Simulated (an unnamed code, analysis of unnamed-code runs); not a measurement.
**V_K in K2TiF6 (P-3m1): charge-transition levels and formation energies**

Aim: at which Fermi levels does V_K in K2TiF6 (P-3m1) change its charge? The model is a cell of 54 host atoms with 1 K taken out.

Main program and level: unnamed code; place-levels on r2SCAN runs: charge-transition levels and formation energies with image-charge correction and potential alignment at the atomic sites; PAW set soft_1.

**1. The starting structure**

The cell holds 53 atoms: 11 K, 6 Ti and 36 F. Cell: a = 9.876 Å, b = 9.876 Å, c = 9.207 Å, α = 90.0°, β = 90.0°, γ = 120.0°. It derives from K2TiF6 (space group P-3m1). Nearest the centre at fractional (0.667, 0.667, 0.650): F44 at 2.79 Å, F37 at 2.79 Å, F41 at 2.79 Å, F50 at 2.87 Å, F51 at 2.87 Å, F47 at 2.87 Å, F46 at 2.87 Å, F49 at 2.87 Å.

The host's dielectric constants go in as inputs: (2.35, 2.35, 2.30) for the electrons alone, (9.48, 9.48, 10.72) with the ions, from a response run on this crystal (DFPT, PBEsol) at that run's own cell.

The cell's shortest repeat is 9.2 Å.

**2. What was run first**

A transition level is the Fermi level at which two charge states cost the same, so each charge needs its own total energy, at its own relaxed structure.

Random displacements of about 0.05 Å break the site symmetry at the start, so that the relaxation can reach a distorted minimum if there is one. Forces are taken at the zone centre alone. The cell holds 1 electron more than the neutral one, with a uniform background that keeps it neutral on the whole.

The sampling was tested on the host first: at the k-points planned (1x1x1 Gamma-centred) its energy lies 0.001 eV an atom from the dense-mesh value, under the bound of 0.02 eV set for this test; that bounds the host's error, not the defect's.

One state's input; the others differ in charge, spin, start and seed, and in occupations where the table says so.

The input, qm1.relax_smeared/input.yaml:

```yaml
crystal:
  lattice:
    - [8.55307385, 4.93811949, 0.0]
    - [-8.55307385, 4.93811949, 0.0]
    - [0.0, 0.0, 9.20712616]
  atoms:
    - { symbol: K, position: [0.0, 0.66666667, 0.35015226] }
    - { symbol: K, position: [0.33333333, 0.33333333, 0.35015226] }
    - { symbol: K, position: [0.66666667, 0.0, 0.35015226] }
[... 7 atom lines left out ...]
    - { symbol: F, position: [0.49097353, 0.66666667, 0.38670694] }
[... 3 atom lines left out ...]
    - { symbol: F, position: [0.66666667, 0.49097353, 0.38670694] }
[... 2 atom lines left out ...]
    - { symbol: F, position: [0.84235981, 0.84235981, 0.38670694] }
[... 9 atom lines left out ...]
    - { symbol: K, position: [0.0, 0.66666667, 0.85015226] }
    - { symbol: K, position: [0.33333333, 0.33333333, 0.85015226] }
    - { symbol: K, position: [0.66666667, 0.0, 0.85015226] }
[... 2 atom lines left out ...]
    - { symbol: Ti, position: [0.0, 0.0, 0.5] }
    - { symbol: Ti, position: [0.33333333, 0.66666667, 0.5] }
    - { symbol: Ti, position: [0.66666667, 0.33333333, 0.5] }
[... 1 atom line left out ...]
    - { symbol: F, position: [0.49097353, 0.66666667, 0.88670694] }
[... 3 atom lines left out ...]
    - { symbol: F, position: [0.66666667, 0.49097353, 0.88670694] }
[... 2 atom lines left out ...]
    - { symbol: F, position: [0.84235981, 0.84235981, 0.88670694] }
[... 1 atom line left out ...]
    - { symbol: F, position: [0.49097353, 0.82430686, 0.61329306] }
    - { symbol: F, position: [0.82430686, 0.49097353, 0.61329306] }
[... 1 atom line left out ...]
    - { symbol: F, position: [0.50902647, 0.33333333, 0.61329306] }
    - { symbol: F, position: [0.84235981, 0.0, 0.61329306] }
    - { symbol: F, position: [0.0, 0.84235981, 0.61329306] }
    - { symbol: F, position: [0.33333333, 0.50902647, 0.61329306] }
    - { symbol: F, position: [0.66666667, 0.17569314, 0.61329306] }
  host:
    repeats: [1, 1, 2]
    atoms:
      - { symbol: K, position: [0.0, 0.66666667, 0.70030452] }
      - { symbol: K, position: [0.33333333, 0.33333333, 0.70030452] }
      # ... 25 more atoms of the perfect host
total_charge: -1
basis:
  ecutwfc: 500
  xc_grid: 2
hamiltonian:
  xc: r2scan
  pseudopotentials: { kind: paw, paw: { folder: soft_1 } }
kpoints:
  mp_grid: { grid: [1, 1, 1] }
scf:
  occupations: { method: fermi_dirac, width: 0.01 }
  max_iter: 80
output:
  forces: true
  charged_corrections:
    epsilon: [2.35, 2.35, 2.3]
    static_epsilon: [9.48, 9.48, 10.72]
    defect_position: [0.666667, 0.666667, 0.649848]
relax:
  f_tol: 0.01
  max_steps: 80
  random_displacement: { amplitude: 0.05, seed: 8944 }
checkpoint:
  write: "../qm1.relax_smeared.run"
  compress: false
  write_wavefunctions: true
  write_every: 100000
```

Command:

```
dft run input.yaml --threads 4 --pin off --max-ram 7536MiB --backend cpu --events-out ev --progress --plain --runs-dir out
```

The run of this state that the levels use, under r2SCAN:

The input, qm1.point/input.yaml:

```yaml
crystal:
  checkpoint: "../qm1.relax_smeared.run"
  host: checkpoint
total_charge: -1
basis:
  ecutwfc: 500
  xc_grid: 2
hamiltonian:
  xc: r2scan
  pseudopotentials: { kind: paw, paw: { folder: soft_1 } }
kpoints:
  mp_grid: { grid: [1, 1, 1] }
scf:
  occupations: { method: fermi_dirac, width: 0.01 }
  max_iter: 80
output:
  forces: true
  eigenvalues: true
  charged_corrections:
    epsilon: [2.35, 2.35, 2.3]
    static_epsilon: [9.48, 9.48, 10.72]
    defect_position: [0.666667, 0.666667, 0.649848]
  eigenstates: { localisation: true }
  populations: true
  band_densities: [{ bands: [v1, v1] }, { bands: [c1, c1] }]
  write_density: true
  write_potential: true
  volumetric_format: npy
checkpoint:
  read: "../qm1.relax_smeared.run"
  write: "../qm1.point.run"
  compress: false
  write_wavefunctions: false
  write_every: 100000
```

Relaxations under r2SCAN at the zone centre alone; times on 4 threads of Arm Neoverse V1, shared host:

| charge | moment (μB) | occupations | outcome | steps | largest displacement against the far atoms (Å) | time |
| --- | --- | --- | --- | --- | --- | --- |
| −1 | 0 | fermi-dirac | converged | 5 | 0.20 | 58 s |
| 0 | 1 | fermi-dirac | converged | 6 | 0.19 | 4.4 min |

Single points under r2SCAN at the zone centre alone; times on 4 threads of Arm Neoverse V1, shared host:

| charge | moment (μB) | occupations | outcome | time |
| --- | --- | --- | --- | --- |
| −1 | 0 | fermi-dirac | converged | 8 s |
| 0 | 1 | fermi-dirac | converged | 24 s |

Distances (Å) from the ideal centre to the nearest atoms after relaxation with r2SCAN:

| charge | moment (μB) | 1. | 2. | 3. | 4. | 5. | 6. |
| --- | --- | --- | --- | --- | --- | --- | --- |
| −1 | 0 | F 2.85 | F 2.86 | F 2.86 | F 2.96 | F 2.96 | F 2.96 |
| 0 | 1 | F 2.86 | F 2.86 | F 2.86 | F 2.96 | F 2.96 | F 2.96 |

**3. Placing the levels, r2SCAN**

A charged cell interacts with its images and the background, and its potential has another zero than the host's. place-levels removes the first by a point-charge model, screened by the static dielectric constant since the ions have relaxed around the charge, and the second by comparing potentials at atoms far from the defect.

The host is a run of the defect-free crystal in the same cutoffs, grids and k-points, so that basis and sampling errors cancel in part in the differences. Its band edges come from a run of the primitive cell that searches the zone for them. The host is run in a cell of 27 atoms on a matching mesh. Chemical potentials are energies per atom of K (bcc), run with the same functional and cutoff.

The input, levels.point.yaml:

```yaml
host:
  run: host.point.run
  levels_from: { run: edges.point.run }
states: [qm1.point.run, q0_M1.point.run]
geometry_from:
  qm1.point.run: qm1.relax_smeared.run
  q0_M1.point.run: q0_M1.relax_smeared.run
  host.point.run: host.relax.run
chemical_potentials:
  K:
    energy: -1542.48138
    dataset: <sha256 of the dataset>
epsilon: [2.35, 2.35, 2.3]
static_epsilon: [9.48, 9.48, 10.72]
vertical:
  - { from: qm1.point.run, to: qm1.point_neutral.run }
```

Command:

```
dft place-levels levels.point.yaml -- --threads 4 --pin off --max-ram 7536MiB
```

Numbers of over 12 decimals in the logs are rounded to 6 here.

Output:

```text
[... repeated set-up lines and file paths are left out, and long positions are rounded to six places ...]
(0/-1) 0.232 eV above the valence edge, 5.239 eV under the conduction edge
formation energy of charge 0: +7.846 eV with the Fermi level at the valence edge
formation energy of charge -1: +8.078 eV with the Fermi level at the valence edge
vertical -1 to 0: no energy, since no alignment is typed
  the change from vertical[0].from (qm1.point.run) to vertical[0].to (qm1.point_neutral.run): by its potential at epsilon [2.35, 2.35, 2.3] it stands at 0.166 0.167 0.467, with an rms radius of about 5.8 Å (3.5 3.5 3.1 Å across the planes of the cell's [...]
  edges by r2scan of host.levels_from (edges.point.run), its mesh sampled to repeats of 27.62 Å (the valence edge +0.009 eV and the conduction edge -0.001 eV from those of the host's own run), gap 5.471 eV; the host is sampled to repeats of 9.21 Å
  the defect's cells are sampled to repeats of 9.21 Å, like sampling
  charge 0: +0.000 eV for its dipole among its images, +0.000 omitted
  states[1] (q0_M1.point.run): levels filled in part (TS 0.007 eV): its energy is of no whole electron's
  charge -1: -61221.9242 eV with its correction of +0.596 eV, at epsilon [9.48, 9.48, 10.72], aligned at sites: -0.2717 eV, mean over 32 atomic sites at or beyond 4.60 Å from the defect at [0.6667, 0.6667, 0.6498], with +0.017063 for the charge's moments and [...]
  of states[1] (q0_M1.point.run): its only k-point is the zone centre, where a defect's energies can be off by tenths of an eV or more: see "From the zone centre to a mesh" in the quickstart; [...]
  of states[0] (qm1.point.run): it parts from the run at its places by a charge that spreads by about 3.5 Å along one vector (1.5 Å or more is wide), by its potential at epsilon [2.35, 2.35, 2.3], taken for that of held ions (one typed too small widens it), [...]
  of vertical[0].from (qm1.point.run): its only k-point is the zone centre, where a defect's energies can be off by tenths of an eV or more: see "From the zone centre to a mesh" in the quickstart; [...]
  vertical[0].to (qm1.point_neutral.run): levels filled in part (TS 0.007 eV): its energy is of no whole electron's
  of vertical[0].to (qm1.point_neutral.run): its only k-point is the zone centre, where a defect's energies can be off by tenths of an eV or more: see "From the zone centre to a mesh" in the quickstart; [...]
```

Elapsed: 0.23 s, on 4 threads of Arm Neoverse V1, shared host.

Levels between the charges placed, in eV above the valence top:

|  | gap (eV) | (0/−1) |
| --- | --- | --- |
| r2SCAN | 5.47 | 0.23 |

Corrections by state:

| charge | moment (μB) | image terms and alignment (eV) | band filling (eV) | ε used | over the lowest of its charge, as the program ranks them, band filling apart (eV) |
| --- | --- | --- | --- | --- | --- |
| 0 | 1.0 | 0.000 | - | - | 0.000 |
| −1 | 0.0 | 0.596 | - | principal values (9.48, 9.48, 10.72) | 0.000 |

The charged structures listed were also run neutral, and place-levels reads from each pair, by the potential or the spins, how wide the charge is by which they differ; that can be the carrier of either run.

| charge | rms radius (Å) | spread where it is widest against the cell (Å) | wide from (Å) | reading |
| --- | --- | --- | --- | --- |
| −1 | 5.8 | 3.46 | 1.48 | wide |

The neutral runs of these pairs need not share the spin of the lowest neutral state, and very wide values only mean spread over the cell.

From the program's caveats on the states, each cut to its opening words:

- charge 0 (1 μB), −1: its only k-point is the zone centre, where a defect's energies can be off by tenths of an eV or more
- charge 0 (1 μB): its displacements don't fall off away from the defect: farther atoms stand 0.05 Å off the host's places
- charge 0 (1 μB): flagged: stability check not made
- charge −1: it parts from the run at its places by a charge that spreads by about 3.5 Å along one vector (1.5 Å or more is wide), by its potential at epsilon [2.35, 2.35, [...]
- charge −1: its alignment with the host at atomic sites is doubtful: the mean over the far sites moves by -0.0548 eV from their farther parts to their nearer, more than [...]
- charge −1: the far atoms show a dipole or second moment of the defect's charge, for which the correction takes or leaves out 0.081 eV: further moments aren't read, and [...]
- charge −1: its displacements don't fall off away from the defect: farther atoms stand 0.051 Å off the host's places

Chemical potentials of the elements' reference phases, run alike. Formation energy by charge state (elemental references; gap 5.47 eV):

| charge | at valence top (eV) | at conduction bottom (eV) | correction included (eV) |
| --- | --- | --- | --- |
| 0 | 7.85 | 7.85 | 0.00 |
| −1 | 8.08 | 2.61 | 0.60 |

| Fermi level (eV) | lowest formation energy (eV) |
| --- | --- |
| 0.00 | 7.85 |
| 0.50 | 7.58 |
| 0.99 | 7.08 |
| 1.49 | 6.59 |
| 1.99 | 6.09 |
| 2.48 | 5.59 |
| 2.99 | 5.09 |
| 3.48 | 4.60 |
| 3.98 | 4.10 |
| 4.48 | 3.60 |
| 4.97 | 3.10 |
| 5.47 | 2.61 |

**4. Outcome**

| Property | Result |
| --- | --- |
| gap of the host | 5.47 eV (r2SCAN) |
| level (0/minus 1) | 0.23 eV above the valence top |
| lowest of the charges placed, just above the valence top (0.02 eV) | 0 |
| lowest of the charges placed, just below the conduction bottom (0.02 eV) | −1 |
| lowest formation energy at mid-gap of the charges run, elemental references | 5.34 eV |

Of the charges placed (−1 and 0), the lowest changes at 0.23 eV (0/−1) above the valence top, in a gap of 5.47 eV. (0/−1) lies nearer to a band edge than the share of the finite-size correction in it (0.60 eV), and that correction holds for a localised charge alone. Charges above 0 and below −1 were not placed, so these runs say nothing of levels that involve them. States placed: 0 at 1 μB; −1 at 0 μB. Other spin states or structures, where not listed, weren't placed. The program doubts the alignment of potentials for at least one state, a sign that the cell is small. What this leaves open: sampling at the zone centre alone can move energies of charged and open-shell states by tenths of an eV or more in cells of this size; r2SCAN makes the gap too small and tends to spread out bound carriers; where a gas molecule sets a chemical potential or the host's formation energy, its binding is uncorrected.

[Logs are printed without paths, hosts, clocks, repeated set-up lines and the standing remarks that a program may print on its own settings, such as how far it seeks lower states.]

[Hosts, paths, dates, database ids (printed as entryN), source tags and the programs' standing remarks are cut or masked in the printed files.]

[Where a table of states has a column of steps, it counts the stored structures, which are thinned; the runs took as many ionic steps or more.]

[A defect's name tells the site on which it was built; relaxed atoms can leave that site.]

[For some hosts the program warned that the k-mesh of the response run may be too coarse for force constants and the static dielectric constant; such warnings are not shown here.]
